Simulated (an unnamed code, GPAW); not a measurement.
**SnBr2 (model structure) sheet: optical absorption**

Wanted: the polarisability per area and the absorbance of a SnBr2 (model structure) sheet. The cell was made here by substitution or stacking, whether or not such a phase is known. The cell is first relaxed with the unnamed code.

Main program and level: GPAW 26.7.0; DFT, LDA, plane-wave PAW (GPAW data sets), scalar-relativistic, RPA, optical limit.

### Step 1. Set-up

The cell holds 3 atoms: 1 Sn and 2 Br. Cell: a = 3.458 Å, b = 3.458 Å, c = 29.985 Å, α = 90.0°, β = 90.0°, γ = 120.0°. All Ti replaced by Sn in a single layer of TiBr2. Vacuum lies along c. The height across the vacuum is the one that the program set for its solve, not the one typed.

### Step 2. Relaxation

The structure was built or cut out here, so it is relaxed before any spectrum is computed.

This step: DFT, LDA, plane-wave PAW, default files, scalar-relativistic, relaxation (unnamed code).

input.yaml

```yaml
crystal:
  lattice:
    - [3.4575297512, 2.9e-09, 0.0]
    - [-1.7287648781, 2.9943085975, 0.0]
    - [0.0, 0.0, 19.246]
  atoms:
    - { symbol: Sn, position: [0.3333333333, 0.6666666667, 0.5] }
    - { symbol: Br, position: [0.0, 0.0, 0.58034465] }
    - { symbol: Br, position: [0.6666666667, 0.3333333333, 0.41965535] }
  periodic: [true, true, false]
kpoints:
  mp_grid: { grid: [7, 7, 1] }
scf:
  occupations: { method: fermi_dirac, width: 0.05 }
hamiltonian:
  xc: lda
output:
  forces: true
  stress: true
relax:
  f_tol: 0.02
  max_steps: 50
  cell: {}
```

Run with:

```sh
> dft run input.yaml --threads 1 --pin off --max-ram 4096MiB --backend cpu --events-out ev --progress --plain --runs-dir out
```

Numbers of over 12 decimals in the logs are rounded to 6 here.

The program printed:

```text
Warning: crystal.periodic: the lattice vector that does not repeat stood 0.000° off the slab's normal, 19.246 Å along it as the deck builds it. The run solves the slab on a vector along the normal, 29.985 Å long, with every atom where it was (on the deck's vector they left 16.15 Å outside them, and the widest stretch free of ions among them is 1.55 Å). A fractional position that the run reports is one of the run's ce [...]
crystal.periodic: the lattice vector that does not repeat stood 0.000° off the slab's normal, 19.246 Å along it as the deck builds it. The run solves the slab on a vector along the normal, 29.985 Å long, with every atom where it was (on the deck's vector they left 16.15 Å outside them, and the widest stretch free of ions among them is 1.55 Å). A fractional position that the run reports is one of the run's cell, which [...]
Engine: dft, aarch64-unknown-linux-gnu
Pseudopotentials: kind: paw
Pseudopotential: Sn, paw, valence charge 14, recommended cutoff 420 eV (normal), Sn.paw
Pseudopotential: Br, paw, valence charge 7, recommended cutoff 420 eV (normal), Br.paw
Functional definition: SPW92
  exchange = slater_x
  correlation = pw_c
Crystal: 3 atoms, lattice volume = 310.435 Å³
Basis set: ecut = 420 eV, 6047 PW (Γ)
Bands: 18, of which v1, the nominal top of the filled ones, is band 14 counted from 1 (13 counted from 0)
Symmetry: 12 space group operations
Space group: P-3m1 (ITA 164), of the structure as read, at distance tolerance 6.8e-5 Å
k-points: 8 of 49
Non-local potential: Sn, projectors of the file, l = 0: 2, l = 1: 2, l = 2: 2, l = 3: 2
Non-local potential: Br, projectors of the file, l = 0: 2, l = 1: 2, l = 2: 2
PAW form: soft (Blöchl's): semilocal exchange-correlation on the pseudo side does not see the compensation charge
PAW frozen core: Sn, regenerated for the run's functional, and the local potential with it (the file was generated under x = pbe(κ = 0.804, μ = 0.219515), c = pbe(β = 0.066725))
PAW frozen core: Br, regenerated for the run's functional, and the local potential with it (the file was generated under x = pbe(κ = 0.804, μ = 0.219515), c = pbe(β = 0.066725))
PAW one-centre angular grid: Sn, 590 points (default); XC on 64 Gauss nodes
PAW one-centre angular grid: Br, 110 points (default); XC on 64 Gauss nodes
Initial density: superposition of atomic densities (neutral atoms: chi_scale 0, normalization atom), corrected by the library's trained network
Initial wavefunctions: pseudopotential atomic-orbital guess
Functional: x = slater, c = lda
SCF iter   1: F=—  HF=-11265.619256 eV  |F-HF|=—  |Δ(HF+E_count)|=         —  Δρ=3.80e-3  dr2=3.93e-2  ethr=1.77e-3  ⟨swp⟩=16.5  Hψ=1556  notcnv=0
preconditioner: auto → none  [insulator: Δε(μ)=0.910 eV  Ē_g=16.632 eV  σ=0.050 eV  W_gap=1.00  n_scr=16 (ndim 8)  ℏωp=11.2 eV  f_vac=0.765  D(μ)=0.00/eV (n_scr^D=0)  ε∞_Penn≈1.4]
SCF iter   2: F=—  HF=-11265.614130 eV  |F-HF|=—  |Δ(HF+E_count)|=   5.13e-3  Δρ=1.99e-3  dr2=1.42e-2  ethr=1.40e-4  ⟨swp⟩=4.2  Hψ=435  notcnv=0
SCF iter   3: F=—  HF=-11265.613013 eV  |F-HF|=—  |Δ(HF+E_count)|=   1.12e-3  Δρ=1.03e-3  dr2=7.35e-3  ethr=5.06e-5  ⟨swp⟩=3.8  Hψ=301  notcnv=0
SCF iter   4: F=—  HF=-11265.611724 eV  |F-HF|=—  |Δ(HF+E_count)|=   1.29e-3  Δρ=1.05e-4  dr2=2.31e-5  ethr=2.63e-5  ⟨swp⟩=2.9  Hψ=247  notcnv=0
SCF iter   5: F=—  HF=-11265.611856 eV  |F-HF|=—  |Δ(HF+E_count)|=   1.32e-4  Δρ=6.44e-5  dr2=1.02e-5  ethr=8.24e-8  ⟨swp⟩=4.2  Hψ=422  notcnv=0
SCF iter   6: F=—  HF=-11265.611853 eV  |F-HF|=—  |Δ(HF+E_count)|=   2.37e-6  Δρ=3.02e-5  dr2=2.63e-6  ethr=3.64e-8  ⟨swp⟩=2.4  Hψ=269  notcnv=0
SCF iter   7: F=—  HF=-11265.611853 eV  |F-HF|=—  |Δ(HF+E_count)|=   5.59e-7  Δρ=1.91e-5  dr2=7.01e-7  ethr=9.41e-9  ⟨swp⟩=3.6  Hψ=291  notcnv=0
SCF iter   8: F=—  HF=-11265.611852 eV  |F-HF|=—  |Δ(HF+E_count)|=   2.78e-7  Δρ=7.94e-6  dr2=1.25e-7  ethr=2.50e-9  ⟨swp⟩=2.2  Hψ=227  notcnv=0
SCF iter   9: F=-11265.611852 eV  HF=-11265.611852 eV  |F-HF|=2.08e-9  |Δ(HF+E_count)|=   6.30e-8  Δρ=1.22e-6  dr2=2.11e-9  ethr=3.57e-10  ⟨swp⟩=7.1  Hψ=725  notcnv=0
SCF 1 converged in 9 iterations: F = -11265.611852 eV  dr2 = 2.11e-9
  greatest PAW one-centre occupation: 0.995 electrons in one spin orbital (limit 2), on the Sn atom at site 0 (counted from 0), in its partial waves of l = 2
relax step   1: F+E_penalty+E_count = -11265.61185224 eV  Δ(F+E_penalty+E_count) = +0.000e0 eV  max|allowed force component| = 5.456e0 eV/Å  Δτ_max = 0.0000 Å  P = +28.507 N/m  Ω = 310.435 Å³  fix = [c, alpha, beta]  reactions: c +0.000 N/m  (9 SCF iters, dr2 threshold 1.00e-7 eV, accepted)
Crystal: 3 atoms, lattice volume = 320.292 Å³
Basis set: ecut = 420 eV, 6215 PW (Γ)
Initial density: handed on by an earlier stage of this run
Initial wavefunctions: those handed on with the density
iter 1 solved again at ethr=5.04e-4 eV; its pass at ethr=3.10e-3 eV (dr2=1.41e-1 eV) is discarded
SCF iter   1: F=—  HF=-11267.680384 eV  |F-HF|=—  |Δ(HF+E_count)|=         —  Δρ=3.66e-3  dr2=1.38e-1  ethr=5.04e-4  ⟨swp⟩=2.0  Hψ=1325  notcnv=0
preconditioner: auto → none  [insulator: Δε(μ)=1.608 eV  Ē_g=15.980 eV  σ=0.050 eV  W_gap=1.00  n_scr=16 (ndim 8)  ℏωp=11.0 eV  f_vac=0.750  D(μ)=0.00/eV (n_scr^D=0)  ε∞_Penn≈1.5]
SCF iter   2: F=—  HF=-11267.677250 eV  |F-HF|=—  |Δ(HF+E_count)|=   3.13e-3  Δρ=2.49e-3  dr2=1.28e-1  ethr=4.93e-4  ⟨swp⟩=5.1  Hψ=362  notcnv=0
SCF iter   3: F=—  HF=-11267.648076 eV  |F-HF|=—  |Δ(HF+E_count)|=   2.92e-2  Δρ=1.03e-3  dr2=2.36e-3  ethr=4.56e-4  ⟨swp⟩=3.4  Hψ=282  notcnv=0
SCF iter   4: F=—  HF=-11267.647324 eV  |F-HF|=—  |Δ(HF+E_count)|=   7.52e-4  Δρ=2.22e-4  dr2=2.31e-4  ethr=8.42e-6  ⟨swp⟩=3.6  Hψ=336  notcnv=0
SCF iter   5: F=—  HF=-11267.647298 eV  |F-HF|=—  |Δ(HF+E_count)|=   2.60e-5  Δρ=6.94e-5  dr2=1.68e-5  ethr=8.24e-7  ⟨swp⟩=2.6  Hψ=308  notcnv=0
SCF iter   6: F=—  HF=-11267.647293 eV  |F-HF|=—  |Δ(HF+E_count)|=   4.90e-6  Δρ=1.57e-5  dr2=7.69e-7  ethr=5.99e-8  ⟨swp⟩=3.1  Hψ=339  notcnv=0
SCF iter   7: F=-11267.647292 eV  HF=-11267.647293 eV  |F-HF|=3.22e-8  |Δ(HF+E_count)|=   2.73e-7  Δρ=2.91e-6  dr2=4.84e-8  ethr=1.07e-9  ⟨swp⟩=7.8  Hψ=770  notcnv=0
SCF 2 converged in 7 iterations: F = -11267.647292 eV  dr2 = 4.84e-8
  greatest PAW one-centre occupation: 0.994 electrons in one spin orbital (limit 2), on the Sn atom at site 0 (counted from 0), in its partial waves of l = 2
[...]
SCF iter   5: F=—  HF=-11268.715512 eV  |F-HF|=—  |Δ(HF+E_count)|=   4.09e-5  Δρ=3.83e-5  dr2=3.29e-6  ethr=1.31e-7  ⟨swp⟩=2.8  Hψ=291  notcnv=0
SCF iter   6: F=-11268.715512 eV  HF=-11268.715512 eV  |F-HF|=2.66e-8  |Δ(HF+E_count)|=   9.12e-8  Δρ=5.26e-6  dr2=7.65e-8  ethr=1.07e-9  ⟨swp⟩=7.9  Hψ=798  notcnv=0
SCF 3 converged in 6 iterations: F = -11268.715512 eV  dr2 = 7.65e-8
relax step   3: F+E_penalty+E_count = -11268.71551246 eV  Δ(F+E_penalty+E_count) = -1.068e0 eV  max|allowed force component| = 7.618e-1 eV/Å  Δτ_max = 0.1286 Å  P = +6.491 N/m  Ω = 348.944 Å³  energy of the carried Pulay correction = -4.008e-3 eV  fix = [c, alpha, beta]  reactions: c +0.000 N/m  (6 SCF iters, dr2 threshold 3.00e-7 eV, accepted)
[... from here on, the SCF cycles and remarks between the steps are left out ...]
relax step   4: F+E_penalty+E_count = -11269.01711124 eV  Δ(F+E_penalty+E_count) = -3.016e-1 eV  max|allowed force component| = 1.889e-1 eV/Å  Δτ_max = 0.0141 Å  P = +2.997 N/m  Ω = 381.770 Å³  energy of the carried Pulay correction = -7.075e-3 eV  fix = [c, alpha, beta]  reactions: c +0.000 N/m  (6 SCF iters, dr2 threshold 3.00e-7 eV, accepted)
relax step   5: F+E_penalty+E_count = -11269.14017994 eV  Δ(F+E_penalty+E_count) = -1.231e-1 eV  max|allowed force component| = 4.961e-2 eV/Å  Δτ_max = 0.0551 Å  P = +0.787 N/m  Ω = 416.140 Å³  energy of the carried Pulay correction = -9.994e-3 eV  fix = [c, alpha, beta]  reactions: c +0.000 N/m  (6 SCF iters, dr2 threshold 3.00e-7 eV, accepted)
relax step   6: F+E_penalty+E_count = -11269.15842864 eV  Δ(F+E_penalty+E_count) = -1.825e-2 eV  max|allowed force component| = 7.106e-2 eV/Å  Δτ_max = 0.0536 Å  P = -0.165 N/m  Ω = 436.820 Å³  energy of the carried Pulay correction = -1.162e-2 eV  fix = [c, alpha, beta]  reactions: c -0.000 N/m  (6 SCF iters, dr2 threshold 3.00e-7 eV, accepted)
relax step   7: F+E_penalty+E_count = -11269.15926763 eV  Δ(F+E_penalty+E_count) = -8.390e-4 eV  max|allowed force component| = 3.435e-2 eV/Å  Δτ_max = 0.0093 Å  P = -0.084 N/m  Ω = 437.254 Å³  energy of the carried Pulay correction = -1.166e-2 eV  fix = [c, alpha, beta]  reactions: c -0.000 N/m  (5 SCF iters, dr2 threshold 3.00e-7 eV, accepted)
relax step   8: F+E_penalty+E_count = -11269.15952093 eV  Δ(F+E_penalty+E_count) = -2.533e-4 eV  max|allowed force component| = 1.587e-3 eV/Å  Δτ_max = 0.0075 Å  P = +0.001 N/m  Ω = 437.351 Å³  energy of the carried Pulay correction = -1.166e-2 eV  fix = [c, alpha, beta]  reactions: c +0.000 N/m  (5 SCF iters, dr2 threshold 7.37e-8 eV, accepted)
relax step   9: F+E_penalty+E_count = -11269.19830128 eV  Δ(F+E_penalty+E_count) = -3.878e-2 eV  max|allowed force component| = 5.027e-3 eV/Å  Δτ_max = 0.0000 Å  P = +0.550 N/m  Ω = 437.351 Å³  fix = [c, alpha, beta]  reactions: c +0.000 N/m  stress off target by 5.50e-1 N/m on what of the cell is left free  SCF on the basis re-selected at this cell (its energy is not comparable with the rows above)  (8 SCF iters)
relax step  10: F+E_penalty+E_count = -11269.20866109 eV  Δ(F+E_penalty+E_count) = -1.036e-2 eV  max|allowed force component| = 3.214e-3 eV/Å  Δτ_max = 0.0394 Å  P = +0.201 N/m  Ω = 450.949 Å³  energy of the carried Pulay correction = -5.099e-4 eV  fix = [c, alpha, beta]  reactions: c +0.000 N/m  (5 SCF iters, dr2 threshold 3.00e-7 eV, accepted)
relax step  11: F+E_penalty+E_count = -11269.21021274 eV  Δ(F+E_penalty+E_count) = -1.552e-3 eV  max|allowed force component| = 4.944e-3 eV/Å  Δτ_max = 0.0204 Å  P = +0.020 N/m  Ω = 458.256 Å³  energy of the carried Pulay correction = -7.955e-4 eV  fix = [c, alpha, beta]  reactions: c +0.000 N/m  (5 SCF iters, dr2 threshold 5.90e-8 eV, accepted)
iter 1 solved again at ethr=3.47e-6 eV; its pass at ethr=3.10e-3 eV (dr2=9.72e-4 eV) is discarded
SCF iter   1: F=—  HF=-11269.211043 eV  |F-HF|=—  |Δ(HF+E_count)|=         —  Δρ=2.40e-5  dr2=4.30e-7  ethr=3.47e-6  ⟨swp⟩=4.1  Hψ=1711  notcnv=0
eigensolver tolerance schedule: the retry pair's looser diagonalisation over-reported the residual by 2261.30 of it (diagonalisation noise at an unbounded share of the residual, at the tolerance the schedule requests for it); recorded, not acted on — ethr = c·dr2/N_el stays at c = 1.0e-1
preconditioner: auto → none  [insulator: Δε(μ)=2.019 eV  Ē_g=9.658 eV  σ=0.050 eV  W_gap=1.00  n_scr=16 (ndim 8)  ℏωp=7.4 eV  f_vac=0.762  D(μ)=0.00/eV (n_scr^D=0)  ε∞_Penn≈1.6]
SCF iter   2: F=—  HF=-11269.210970 eV  |F-HF|=—  |Δ(HF+E_count)|=   7.27e-5  Δρ=1.15e-5  dr2=9.66e-8  ethr=1.53e-9  ⟨swp⟩=4.9  Hψ=483  notcnv=0
SCF iter   3: F=—  HF=-11269.210970 eV  |F-HF|=—  |Δ(HF+E_count)|=   9.47e-8  Δρ=4.30e-6  dr2=1.61e-8  ethr=3.45e-10  ⟨swp⟩=2.5  Hψ=255  notcnv=0
SCF iter   4: F=—  HF=-11269.210970 eV  |F-HF|=—  |Δ(HF+E_count)|=   1.99e-8  Δρ=8.43e-7  dr2=1.26e-8  ethr=5.75e-11  ⟨swp⟩=3.5  Hψ=290  notcnv=0
SCF iter   5: F=—  HF=-11269.210970 eV  |F-HF|=—  |Δ(HF+E_count)|=   3.14e-9  Δρ=1.56e-7  dr2=4.42e-11  ethr=4.49e-11  ⟨swp⟩=2.0  Hψ=185  notcnv=0
SCF iter   6: F=-11269.210970 eV  HF=-11269.210970 eV  |F-HF|=1.09e-11  |Δ(HF+E_count)|=  4.37e-11  Δρ=5.28e-8  dr2=1.12e-11  ethr=1.00e-12  ⟨swp⟩=9.6  Hψ=954  notcnv=0
SCF 12 converged in 6 iterations: F = -11269.210970 eV  dr2 = 1.12e-11
relax step  12: F+E_penalty+E_count = -11269.21096993 eV  Δ(F+E_penalty+E_count) = -7.572e-4 eV  max|allowed force component| = 5.075e-3 eV/Å  Δτ_max = 0.0000 Å  P = +0.017 N/m  Ω = 458.256 Å³  fix = [c, alpha, beta]  reactions: c +0.000 N/m  stress off target by 1.71e-2 N/m on what of the cell is left free  SCF on the basis re-selected at this cell (its energy is not comparable with the rows above)  (6 SCF iters)
basis re-selected at this cell: Δ(F+E_penalty+E_count) = -7.572e-4 eV, ΔP = -0.003 N/m vs the last step (what re-selecting the basis moved, of the pressure what is left beyond the Pulay correction that the steps carried, after the strain that the cell walked since its last selection, with what the two solves' SCF thresholds leave and, on support functions, any second-order correction that the steps lacked; it is no m [...]
SCF converged after 6 iterations
Free energy (F): -11269.210970 eV
Harris-Foulkes:  -11269.210970 eV  (|F-HF|=1.09e-11)
Internal energy: -11269.210970 eV  (E = F + TS)
E sigma→0 (E₀):  -11269.210970 eV
Fermi energy:    -5.417606 eV
--- Per-component energies (eV) ---
  E_band       = -480.738751
  E_kinetic    = 453.042574
  E_local      = -29407.759270  (includes V_loc(G=0)·N_el)
  E_nonlocal   = 114.792307
  E_hartree    = 14518.963530
  E_xc         = -901.857786
  E_vxc        = -308.312399  (∫ρ·V_xc dr)
  E_paw        = -8310.896530  (= ΣΔE_a)
  E_vpaw       = -370.429210  (= ΣTr[D̂ρ^β])
  E_aug_tail   = -0.000001  (compensation charges beyond the density's cutoff)
  E_ewald      = 12263.666287
  E_core_change = 0.837921  (= ΣΔE_core)
  E_smearing   = -0.000000  (= −TS)
  E_closure    = 0.000000  (closes the sum)
  Σ components = -11269.210970   (vs F -11269.210970, Δ=0.00e0)
--- Forces (eV/Å), atoms counted from 1 ---
  atom   1  Sn     0.00000000    -0.00000000     0.00000000
  atom   2  Br    -0.00000000    -0.00000000    -0.00507508
  atom   3  Br     0.00000000     0.00000000     0.00507508
  max |Σ_I F_I| component: 3.70e-17 eV/Å
--- 2D stress c σ (N/m, compression-positive) ---
        0.017055      -0.000000       0.000000
       -0.000000       0.017055       0.000000
        0.000000       0.000000       0.000000
  P = ½ c Tr σ = 0.0171 N/m
--- Relaxed structure (10 steps of the walk, 10 accepted, 2 SCFs on fresh bases) ---
  F+E_penalty+E_count = -11269.21096993 eV   max|allowed force component| = 5.075e-3 eV/Å   (the final SCF, on the basis selected at the relaxed cell)
  cell:  # Å, volume = 458.2560 Å³
    - [4.200828, 3.5153925573602297e-9, 0]
    - [-2.100414, 3.638024, 0]
    - [0, 0, 29.9852525356]
  atoms:
    - { symbol: Sn, position: [0.333333, 0.666667, 0.320924] }
    - { symbol: Br, position: [-1.3313129651984091e-18, 0, 0.376642] }
    - { symbol: Br, position: [0.666667, 0.333333, 0.265207] }
```

Elapsed: 34 s, on 1 thread of Arm Neoverse V1, shared host; peak memory 0.52 GiB.

With the open boundary the program solves in a cell lengthened to 30.0 Å along the normal; volumes below are of that cell.

The steps of the relaxation:

```tsv
step	energy less that of the first step (eV)	largest force component (eV/Å)	volume (Å³)
1	0.0000	5.4557	310.43
2	-2.0354	2.7930	320.29
3	-3.1037	0.7618	348.94
4	-3.4053	0.1889	381.77
5	-3.5283	0.0496	416.14
6	-3.5466	0.0711	436.82
7	-3.5474	0.0343	437.25
8	-3.5477	0.0016	437.35
9*	-3.5864	0.0050	437.35
10	-3.5968	0.0032	450.95
11	-3.5984	0.0049	458.26
12*	-3.5991	0.0051	458.26
```

Relaxation steps marked * repeat the geometry before them on a plane-wave basis chosen anew for their cell, so energy and pressure can jump there.

Forces are held to the 12 operations that the run works with; a distortion that breaks them can't arise in this run.

```tsv
cell as run	before	after	change
a (Å)	3.458	4.201	+21.5 %
b (Å)	3.458	4.201	+21.5 %
```

The atoms that moved most (Å, along periodic axes as changes of fractional coordinates times the final cell, across vacuum about the mean position):

```tsv
atom	dx	dy	dz	length
Br2	0.000	0.000	0.124	0.124
Br3	0.000	0.000	-0.124	0.124
```

Final coordinates:

```xyz
3
Lattice="4.2008 0.0000 0.0000 -2.1004 3.6380 0.0000 0.0000 0.0000 29.9853" Properties=species:S:1:pos:R:3
Sn    0.0000    2.4253    9.6230
Br    0.0000    0.0000   11.2937
Br    2.1004    1.2127    7.9523
```

The relaxation ends with a largest force component of 0.0051 eV/Å.

[end of part 1 of 2]

[Machine, clock and banner lines and Python warnings are left out of the logs.]

[Logs are printed without paths, hosts, clocks, repeated set-up lines and the standing remarks that a program may print on its own settings, such as how far it seeks lower states.]

[Hosts, paths, dates, database ids (printed as entryN), source tags and the programs' standing remarks are cut or masked in the printed files.]
